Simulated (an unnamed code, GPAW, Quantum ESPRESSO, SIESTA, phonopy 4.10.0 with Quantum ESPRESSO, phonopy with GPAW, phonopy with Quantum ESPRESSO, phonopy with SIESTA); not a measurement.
# CO2 (I-42d): frozen phonons in the unit cell

Wanted: relaxed cell and Γ modes of CO2 (I-42d), from more than one program.

Main program and level: Quantum ESPRESSO 7.5; DFT LDA, scalar-relativistic, plane waves, JTH PAW pseudopotentials (first level).

## Step 1: The starting structure

It takes space group I-42d (No. 122, tetragonal). The conventional cell has a = 3.949 Å, b = 3.949 Å, c = 6.028 Å, α = 90.00°, β = 90.00°, γ = 90.00°. C has 4 O at 1.40 Å nearest. Nearest to O lie 2 C at 1.40 Å. Farther neighbours and most contacts between anions are not listed.

## Step 2: A probe with smearing

A cheap run with smearing and empty bands tells whether the crystal has a gap, which sets the smearing width and the k meshes later on.

This step: DFT LDA, scalar-relativistic, plane waves, PAW; PAW set soft_1 (unnamed code).

input.yaml

```yaml
crystal:
  lattice:
    - [-1.974727, 1.974727, 3.014058]
    - [1.974727, -1.974727, 3.014058]
    - [1.974727, 1.974727, -3.014058]
  atoms:
    - { symbol: C, position: [0.75, 0.25, 0.5] }
    - { symbol: C, position: [0.0, 0.0, 0.0] }
    - { symbol: O, position: [0.709798, 0.125, 0.084798] }
    - { symbol: O, position: [0.040202, 0.625, 0.915202] }
    - { symbol: O, position: [0.375, 0.290202, 0.415202] }
    - { symbol: O, position: [0.875, 0.959798, 0.584798] }
kpoints:
  mp_grid: { grid: [6, 6, 6] }
hamiltonian:
  xc: lda
  pseudopotentials: { kind: paw, paw: { folder: soft_1 }, xc_functional: pbe }
scf:
  occupations: { method: gaussian, width: 0.1 }
output:
  forces: true
  stress: true
  eigenvalues: true
```

Command:

```
> dft run input.yaml --threads 4 --pin off --max-ram 9216MiB --backend cpu --events-out ev --progress --plain --runs-dir out
```

Numbers of over 12 decimals in the logs are rounded to 6 here.

Log:

```text
Engine: dft, aarch64-unknown-linux-gnu
Pseudopotentials: kind: paw
Pseudopotential: C, paw, valence charge 4, recommended cutoff 420 eV (normal), soft_1/C.paw
Pseudopotential: O, paw, valence charge 6, recommended cutoff 420 eV (normal), soft_1/O.paw
Functional definition: SPW92
  exchange = slater_x
  correlation = pw_c
Crystal: 6 atoms, lattice volume = 47.014 Å³
Basis set: ecut = 420 eV, 919 PW (Γ)
Bands: 22, of which v1, the nominal top of the filled ones, is band 16 counted from 1 (15 counted from 0)
Symmetry: 8 space group operations
Space group: I-42d (ITA 122), of the structure as read, at distance tolerance 3.6e-5 Å
k-points: 30 of 216 (time reversal used)
Non-local potential: C, projectors of the file, l = 0: 2, l = 1: 2, l = 2: 1
Non-local potential: O, projectors of the file, l = 0: 2, l = 1: 2, l = 2: 1
PAW form: soft (Blöchl's): semilocal exchange-correlation on the pseudo side does not see the compensation charge
[...]
atom   1  C     -0.00000000     0.00000000    -0.00000000
  atom   2  C     -0.00000000     0.00000000    -0.00000000
  atom   3  O      0.00000000     0.54724800     0.00000000
  atom   4  O     -0.00000000    -0.54724800    -0.00000000
  atom   5  O     -0.54724800     0.00000000    -0.00000000
  atom   6  O      0.54724800    -0.00000000    -0.00000000
  max |Σ_I F_I| component: 8.67e-17 eV/Å
--- Stress (GPa, compression-positive) ---
      -13.807617       0.000000       0.000000
        0.000000     -13.807617      -0.000000
        0.000000      -0.000000     -14.515436
  P = ⅓ Tr σ = -14.0436 GPa (-140.436 kbar)
--- Band table (eV; the first three rows and the last of 30) ---
  k-point 0: bands = [... 12 lower, 3.4517, 3.7535, 3.7535, 4.1657, 12.1058, 13.6913, 13.6913, 13.6978, ... 1 higher]
  k-point 1: bands = [... 12 lower, 3.5496, 3.5771, 3.6829, 3.9784, 12.3442, 13.6807, 14.0199, 14.2202, ... 1 higher]
  k-point 2: bands = [... 12 lower, 3.5308, 3.5389, 4.1023, 4.1267, 12.7600, 13.6152, 14.4093, 14.7896, ... 1 higher]
  k-point 29: bands = [... 12 lower, 1.7992, 1.7992, 4.6424, 4.6424, 13.3139, 13.3139, 15.1620, 15.1620, ... 1 higher]
[key lines of the parts left out:]
SCF converged after 7 iterations
Free energy (F): -2703.012790 eV
Fermi energy:    8.374922 eV
```

Wall time 0.81 s (4 threads of Arm Neoverse V2, shared host); peak memory 0.31 GiB.

Worked out from the results:

| Quantity | Value |
| --- | --- |
| pressure | -14.04 GPa |
| gap on the k-mesh | 7.463 eV |
| volume per atom | 7.836 Å³ |

A gap of 7.5 eV opens on this mesh, so the crystal is taken as an insulator; the start stands at -14 GPa.

## Step 3: The level's own cell, Quantum ESPRESSO LDA

A level has its own equilibrium cell, which is sought here; levels that aren't relaxed below take the first one's cell. Plane waves with JTH PAW potentials: the basis doesn't move with the atoms and converges with the cutoff.

This step: DFT LDA, scalar-relativistic, plane waves, JTH PAW pseudopotentials (Quantum ESPRESSO 7.5).

relax.py

```python
import os
import numpy as np
from ase.io import read, write
from ase.calculators.espresso import Espresso, EspressoProfile
from ase.constraints import FixSymmetry
from ase.optimize import BFGS
from ase.filters import FrechetCellFilter

def calculator(label):
    return Espresso(profile=EspressoProfile(command='mpirun -n 4 pw.x -nk 4', pseudo_dir=os.path.abspath('pseudo')), directory=label,
                    pseudopotentials={'C': 'C.upf', 'O': 'O.upf'}, kpts=(8, 8, 8),
                    input_data=dict(ecutwfc=68.0, ecutrho=340.0, occupations='smearing', smearing='gaussian', degauss=0.002, conv_thr=1e-10,
                                    mixing_beta=0.7, electron_maxstep=200, tprnfor=True, tstress=True, disk_io='none'))

atoms = read('POSCAR')
atoms.set_constraint(FixSymmetry(atoms, symprec=1e-3))
atoms.calc = calculator('relax')
opt = BFGS(FrechetCellFilter(atoms), trajectory='relax.traj')
if not opt.run(fmax=0.002, steps=80):
    raise RuntimeError('relaxation not converged')
print('cell', atoms.cell.cellpar().round(4), 'volume per atom', round(atoms.get_volume() / len(atoms), 4))
```

POSCAR

```
C  O 
 1.0000000000000000
    -1.9747269999999999    1.9747269999999999    3.0140579999999999
     1.9747269999999999   -1.9747269999999999    3.0140579999999999
     1.9747269999999999    1.9747269999999999   -3.0140579999999999
 C   O  
   2   4
Direct
  0.7500000000000001  0.2500000000000001  0.5000000000000001
  0.0000000000000000 -0.0000000000000000  0.0000000000000000
  0.7097980000000000  0.1249999999999999  0.0847979999999999
  0.0402019999999999  0.6250000000000001  0.9152020000000001
  0.3750000000000000  0.2902020000000000  0.4152020000000000
  0.8749999999999998  0.9597980000000003  0.5847980000000002
```

Command:

```
> python relax.py
```

Log:

```text
[banners, grids, parts of the stress and lines that vanish by symmetry left out]
[clock times left out]
Step          Energy          fmax
BFGS:    0    -2700.018900        0.740119
BFGS:    1    -2700.054414        0.631602
BFGS:    2    -2700.091077        0.351502
BFGS:    3    -2700.096876        0.312854
[...]
BFGS:   11    -2700.139679        0.004537
BFGS:   12    -2700.139656        0.000808
cell [  4.0181   4.0181   4.0181 122.4532 122.4532  85.8009] volume per atom 7.3403
```

The steps of the relaxation:

| step | energy less that of the first step (eV) | largest force (eV/Å) | volume (Å³) |
| --- | --- | --- | --- |
| 1 | 0.0000 | 0.5993 | 47.01 |
| 2 | -0.0355 | 0.3387 | 46.77 |
| 3 | -0.0722 | 0.2406 | 46.12 |
| 4 | -0.0780 | 0.2621 | 45.96 |
| 5 | -0.1182 | 0.1745 | 44.21 |
| 6 | -0.1203 | 0.0429 | 44.07 |
| 7 | -0.1205 | 0.0021 | 44.10 |
| 8 | -0.1205 | 0.0003 | 44.11 |
| 9 | -0.1207 | 0.0108 | 44.12 |
| 10 | -0.1208 | 0.0156 | 44.12 |
| 11 | -0.1208 | 0.0134 | 44.09 |
| 12 | -0.1208 | 0.0043 | 44.05 |
| 13 | -0.1208 | 0.0008 | 44.04 |

| conventional cell, symmetrised | before | after | change |
| --- | --- | --- | --- |
| a (Å) | 3.949 | 3.868 | -2.1 % |
| b (Å) | 3.949 | 3.868 | -2.1 % |
| c (Å) | 6.028 | 5.887 | -2.3 % |
| volume (Å³/atom) | 7.84 | 7.34 | -6.3 % |

The atoms that moved most (Å, as changes of fractional coordinates times the final cell):

| atom | dx | dy | dz | length |
| --- | --- | --- | --- | --- |
| O6 | -0.013 | 0.000 | 0.000 | 0.013 |
| O5 | 0.013 | 0.000 | 0.000 | 0.013 |
| O4 | 0.000 | 0.013 | 0.000 | 0.013 |
| O3 | 0.000 | -0.013 | 0.000 | 0.013 |

The relaxed structure:

```
C O
1.0
    -1.93410    1.93410    2.94340
     1.93410   -1.93410    2.94340
     1.93410    1.93410   -2.94340
C O
2 4
Direct
  0.75000 0.25000 0.50000
  0.00000 0.00000 0.00000
  0.70632 0.12500 0.08132
  0.04368 0.62500 0.91868
  0.37500 0.29368 0.41868
  0.87500 0.95632 0.58132
```

Worked out from the results:

| Item | Value |
| --- | --- |
| volume per atom | 7.340 Å³ |

The cutoff is raised for this step, since the stress converges more slowly than the forces and a low one would shrink the cell.

## Step 4: Forces on displaced atoms, Quantum ESPRESSO LDA (own cell)

At the zone centre all cells move alike, so single atoms of the unit cell are moved, by 0.02 Å along the few directions that symmetry leaves unlike.

forces.py

```python
import os
import numpy as np
from ase.io import read, write
from ase.calculators.espresso import Espresso, EspressoProfile
from glob import glob

def calculator(label):
    return Espresso(profile=EspressoProfile(command='mpirun -n 4 pw.x -nk 4', pseudo_dir=os.path.abspath('pseudo')), directory=label,
                    pseudopotentials={'C': 'C.upf', 'O': 'O.upf'}, kpts=(8, 8, 8),
                    input_data=dict(ecutwfc=50.0, ecutrho=250.0, occupations='smearing', smearing='gaussian', degauss=0.002, conv_thr=1e-10,
                                    mixing_beta=0.7, electron_maxstep=200, tprnfor=True, tstress=False, disk_io='none'))

forces = []
for name in sorted(glob('POSCAR-*')):
    atoms = read(name, format='vasp')
    atoms.calc = calculator(name.replace('POSCAR', 'disp'))
    forces.append(atoms.get_forces())
    print(name, 'energy', round(atoms.get_potential_energy(), 6), 'eV  largest force', round(float(abs(forces[-1]).max()), 5), 'eV/A', flush=True)
np.save('forces.npy', np.array(forces))
```

POSCAR

```
C  O 
 1.0000000000000000
    -1.9340953999999999    1.9340953999999990    2.9434027999999994
     1.9340953999999999   -1.9340953999999997    2.9434027999999999
     1.9340953999999999    1.9340953999999997   -2.9434027999999999
 C   O  
   2   4
Direct
  0.7500000000000000  0.2500000000000000  0.5000000000000001
  0.0000000000000000  0.0000000000000000  0.0000000000000000
  0.7063230000000000  0.1250000000000000  0.0813230000000000
  0.0436770000000001  0.6249999999999999  0.9186769999999999
  0.3749999999999999  0.2936770000000001  0.4186770000000000
  0.8750000000000000  0.9563230000000000  0.5813229999999999
```

displace.py

```python
import phonopy
from phonopy.interface.calculator import read_crystal_structure, write_supercells_with_displacements

cell, info = read_crystal_structure('POSCAR', interface_mode='vasp')
ph = phonopy.Phonopy(cell, supercell_matrix=[1, 1, 1], primitive_matrix='P')
ph.generate_displacements(distance=0.02)
write_supercells_with_displacements('vasp', ph.supercell, ph.supercells_with_displacements)
ph.save('phonopy_disp.yaml')
print(len(ph.supercells_with_displacements), 'displaced supercells of', len(ph.supercell), 'atoms')
```

Command:

```
> python displace.py
> python forces.py
```

Log:

```text
POSCAR-001 energy -2700.027231 eV  largest force 0.5543 eV/A
POSCAR-002 energy -2700.026884 eV  largest force 0.57802 eV/A
POSCAR-003 energy -2700.026485 eV  largest force 0.58199 eV/A
POSCAR-004 energy -2700.027029 eV  largest force 0.54518 eV/A
POSCAR-005 energy -2700.031424 eV  largest force 0.27275 eV/A
POSCAR-006 energy -2700.031284 eV  largest force 0.28769 eV/A
```

The largest force components lie between 0.27 and 0.58 eV/Å. The forces are taken at 50 Ry, well under the cutoff of the relaxation, so they carry a larger basis error.

## Step 5: Force constants by phonopy, Quantum ESPRESSO LDA (own cell)

Forces over shifts give the constants, symmetry fills in the rest, and the drift of the forces is removed so that the acoustic modes vanish at Γ.

phonons.py

```python
import numpy as np
import phonopy

ph = phonopy.load('phonopy_disp.yaml', produce_fc=False, is_nac=False)
f = np.load('forces.npy')
ph.forces = f - f.mean(axis=1, keepdims=True)
ph.produce_force_constants()
ph.symmetrize_force_constants()
ph.run_qpoints([[0, 0, 0]])
print('THz', np.round(ph.qpoints.frequencies[0], 3))
ph.set_irreps([0, 0, 0], degeneracy_tolerance=0.05)
ph.show_irreps()
```

Command:

```
> python phonons.py
```

Log:

```text
THz [-0.    -0.     0.    10.635 10.635 16.424 19.731 21.192 23.894 25.947
 25.947 28.011 28.011 28.456 32.458 32.458 33.348 33.538]

-------------------------------
  Irreducible representations
-------------------------------
q-point: [0. 0. 0.]
Point group: -42m
Point group at q-point: -42m

Original rotation matrices:

     1         2         3         4         5         6
 --------  --------  --------  --------  --------  --------
  1  0  0   0 -1  0   0  1 -1  -1  0  1  -1  0  0   0  1  0
  0  1  0   0 -1  1   1  0 -1  -1  0  0  -1  0  1   1  0  0
  0  0  1   1 -1  0   0  0 -1  -1  1  0  -1  1  0   0  0  1

     7         8
 --------  --------
  0 -1  1   1  0 -1
  0 -1  0   0  1 -1
  1 -1  0   0  0 -1

Transformation matrix:

-0.500  0.500  0.500
 0.500 -0.500  0.500
 0.500  0.500 -0.500

Rotation matrices after transformation matrix:

     E        S4        C2z       S4        C2'       sgd
 --------  --------  --------  --------  --------  --------
  1  0  0   0  1  0  -1  0  0   0 -1  0   1  0  0   0  1  0
  0  1  0  -1  0  0   0 -1  0   1  0  0   0 -1  0   1  0  0
  0  0  1   0  0 -1   0  0  1   0  0 -1   0  0 -1   0  0  1

    C2'       sgd
 --------  --------
 -1  0  0   0 -1  0
  0  1  0  -1  0  0
  0  0 -1   0  0  1

Character table:

  1 (  -0.000): Not found. Try adjusting tolerance value in IRREPS.
    ( 3,   0.0) ( 1, 180.0) ( 1, 180.0) ( 1, 180.0) ( 1, 180.0) ( 1,   0.0)
    ( 1, 180.0) ( 1,   0.0)

  4 (  10.635): E
    ( 2,   0.0) ( 0,   0.0) ( 2, 180.0) ( 0,   0.0) ( 0,   0.0) ( 0,   0.0)
    ( 0,   0.0) ( 0,   0.0)

  6 (  16.424): A2
    ( 1,   0.0) ( 1,   0.0) ( 1,   0.0) ( 1,   0.0) ( 1, 180.0) ( 1, 180.0)
    ( 1, 180.0) ( 1, 180.0)

  7 (  19.731): A1
    ( 1,   0.0) ( 1,   0.0) ( 1,   0.0) ( 1,   0.0) ( 1,   0.0) ( 1,   0.0)
    ( 1,   0.0) ( 1,   0.0)

  8 (  21.192): B2
    ( 1,   0.0) ( 1, 180.0) ( 1,   0.0) ( 1, 180.0) ( 1, 180.0) ( 1,   0.0)
    ( 1, 180.0) ( 1,   0.0)

  9 (  23.894): B1
    ( 1,   0.0) ( 1, 180.0) ( 1,   0.0) ( 1, 180.0) ( 1,   0.0) ( 1, 180.0)
    ( 1,   0.0) ( 1, 180.0)

 10 (  25.947): E
    ( 2,   0.0) ( 0,   0.0) ( 2, 180.0) ( 0,   0.0) ( 0,   0.0) ( 0,   0.0)
    ( 0,   0.0) ( 0,   0.0)

 12 (  28.011): E
    ( 2,   0.0) ( 0,   0.0) ( 2, 180.0) ( 0,   0.0) ( 0,   0.0) ( 0,   0.0)
    ( 0,   0.0) ( 0,   0.0)

 14 (  28.456): B2
    ( 1,   0.0) ( 1, 180.0) ( 1,   0.0) ( 1, 180.0) ( 1, 180.0) ( 1,   0.0)
    ( 1, 180.0) ( 1,   0.0)

 15 (  32.458): E
    ( 2,   0.0) ( 0,   0.0) ( 2, 180.0) ( 0,   0.0) ( 0,   0.0) ( 0,   0.0)
    ( 0,   0.0) ( 0,   0.0)

 17 (  33.348): A2
    ( 1,   0.0) ( 1,   0.0) ( 1,   0.0) ( 1,   0.0) ( 1, 180.0) ( 1, 180.0)
    ( 1, 180.0) ( 1, 180.0)

 18 (  33.538): B1
    ( 1,   0.0) ( 1, 180.0) ( 1,   0.0) ( 1, 180.0) ( 1,   0.0) ( 1, 180.0)
    ( 1,   0.0) ( 1, 180.0)
```

Worked out from the results:

| Property | Result |
| --- | --- |
| highest optical zone-centre mode (no LO-TO term) | 1119 cm⁻¹ |
| lowest optical zone-centre mode | 354.8 cm⁻¹ |

No LO-TO term; unit eigenvectors of the mass-weighted matrix. The modes at Γ (shares of kinetic energy by element, %):

| mode | frequency (cm⁻¹) | C % | O % |
| --- | --- | --- | --- |
| 1 | 0.0 | 27 | 73 |
| 2 | 0.0 | 27 | 73 |
| 3 | 0.0 | 27 | 73 |
| 4 | 354.8 | 2 | 98 |
| 5 | 354.8 | 2 | 98 |
| 6 | 547.9 | 0 | 100 |
| 7 | 658.2 | 0 | 100 |
| 8 | 706.9 | 38 | 62 |
| 9 | 797.0 | 0 | 100 |
| 10 | 865.5 | 48 | 52 |
| 11 | 865.5 | 48 | 52 |
| 12 | 934.3 | 39 | 61 |
| 13 | 934.3 | 39 | 61 |
| 14 | 949.2 | 34 | 66 |
| 15 | 1082.7 | 84 | 16 |
| 16 | 1082.7 | 84 | 16 |
| 17 | 1112.4 | 0 | 100 |
| 18 | 1118.7 | 100 | 0 |

Displacements in mode 4 (354.8 cm⁻¹), the largest set to 1:
```
C1   0.18 -0.04  0.00
C2   0.17  0.09  0.00
O3  -0.62  0.06 -1.00
O4  -0.62  0.06  1.00
O5   0.49 -0.08  0.13
O6   0.49 -0.08 -0.13
```

Displacements in mode 17 (1112.4 cm⁻¹), the largest set to 1:
```
C1   0.00  0.00  0.00
C2   0.00  0.00  0.00
O3   1.00  0.00 -0.88
O4  -1.00  0.00 -0.88
O5   0.00  1.00  0.88
O6   0.00 -1.00  0.88
```

The lowest optical mode at Γ lies at 355 cm⁻¹.

## Step 6: The level's own cell, GPAW LDA

A level has its own equilibrium cell, which is sought here; levels that aren't relaxed below take the first one's cell. Plane waves don't move with the atoms and converge with the cutoff; the PAW setups add fixed atomic parts.

This step: DFT LDA, scalar-relativistic, plane waves, GPAW PAW setups (GPAW 26.7.0).

relax.py

```python
import os
import numpy as np
from ase.io import read, write
from gpaw import GPAW, PW, FermiDirac
from ase.constraints import FixSymmetry
from ase.optimize import BFGS
from ase.filters import FrechetCellFilter

def calculator(label):
    return GPAW(mode=PW(850), xc='LDA', kpts={'size': (8, 8, 8), 'gamma': True}, occupations=FermiDirac(0.01),
                convergence={'forces': 1e-4, 'density': 1e-7}, maxiter=200, txt=label + '.txt')

atoms = read('POSCAR')
atoms.set_constraint(FixSymmetry(atoms, symprec=1e-3))
atoms.calc = calculator('relax')
opt = BFGS(FrechetCellFilter(atoms), trajectory='relax.traj')
if not opt.run(fmax=0.002, steps=80):
    raise RuntimeError('relaxation not converged')
print('cell', atoms.cell.cellpar().round(4), 'volume per atom', round(atoms.get_volume() / len(atoms), 4))
```

POSCAR is that of step 4.

Command:

```
> mpirun -n 4 gpaw python relax.py
```

Log:

```text
[clock times left out]
Step          Energy          fmax
BFGS:    0      -50.299571        0.156032
BFGS:    1      -50.300972        0.088004
BFGS:    2      -50.301732        0.020353
BFGS:    3      -50.301750        0.019218
BFGS:    4      -50.301968        0.003692
BFGS:    5      -50.301971        0.002880
[...]
BFGS:    9      -50.301958        0.004975
BFGS:   10      -50.301952        0.003095
BFGS:   11      -50.301947        0.000800
cell [  4.0233   4.0233   4.0233 122.5066 122.5066  85.7106] volume per atom 7.3615
cell [  4.0233   4.0233   4.0233 122.5066 122.5066  85.7106] volume per atom 7.3615
cell [  4.0233   4.0233   4.0233 122.5066 122.5066  85.7106] volume per atom 7.3615
cell [  4.0233   4.0233   4.0233 122.5066 122.5066  85.7106] volume per atom 7.3615
```

Relaxation path:

| step | energy less that of the first step (eV) | largest force (eV/Å) | volume (Å³) |
| --- | --- | --- | --- |
| 1 | 0.0000 | 0.1560 | 44.04 |
| 2 | -0.0014 | 0.0880 | 44.07 |
| 3 | -0.0022 | 0.0040 | 44.11 |
| 4 | -0.0022 | 0.0046 | 44.11 |
| 5 | -0.0024 | 0.0022 | 44.18 |
| 6 | -0.0024 | 0.0001 | 44.19 |
| 7 | -0.0024 | 0.0012 | 44.19 |
| 8 | -0.0024 | 0.0028 | 44.18 |
| 9 | -0.0024 | 0.0045 | 44.18 |
| 10 | -0.0024 | 0.0050 | 44.18 |
| 11 | -0.0024 | 0.0031 | 44.17 |
| 12 | -0.0024 | 0.0008 | 44.17 |

| conventional cell, symmetrised | before | after | change |
| --- | --- | --- | --- |
| a (Å) | 3.868 | 3.870 | +0.0 % |
| b (Å) | 3.868 | 3.870 | +0.0 % |
| c (Å) | 5.887 | 5.899 | +0.2 % |
| volume (Å³/atom) | 7.34 | 7.36 | +0.3 % |

The relaxed structure:

```
CELL_PARAMETERS angstrom
-1.93494 1.93494 2.94934
1.93494 -1.93494 2.94934
1.93494 1.93494 -2.94934
ATOMIC_POSITIONS crystal
C 0.75000 0.25000 0.50000
C 0.00000 0.00000 0.00000
O 0.70514 0.12500 0.08014
O 0.04486 0.62500 0.91986
O 0.37500 0.29486 0.41986
O 0.87500 0.95514 0.58014
```

Worked out from the results:

| Property | Result |
| --- | --- |
| volume per atom | 7.362 Å³ |

Its volume is 0.3 % above that of the first level. The cutoff is raised for this step, since the stress converges more slowly than the forces and a low one would shrink the cell.

(Continued in part 2 of 2.)

[Host names and launcher messages were left out of these logs when they were recorded.]

[Logs are printed without paths, hosts, clocks, repeated set-up lines and the standing remarks that a program may print on its own settings, such as how far it seeks lower states.]

[Hosts, paths, dates, database ids (printed as entryN), source tags and the programs' standing remarks are cut or masked in the printed files.]
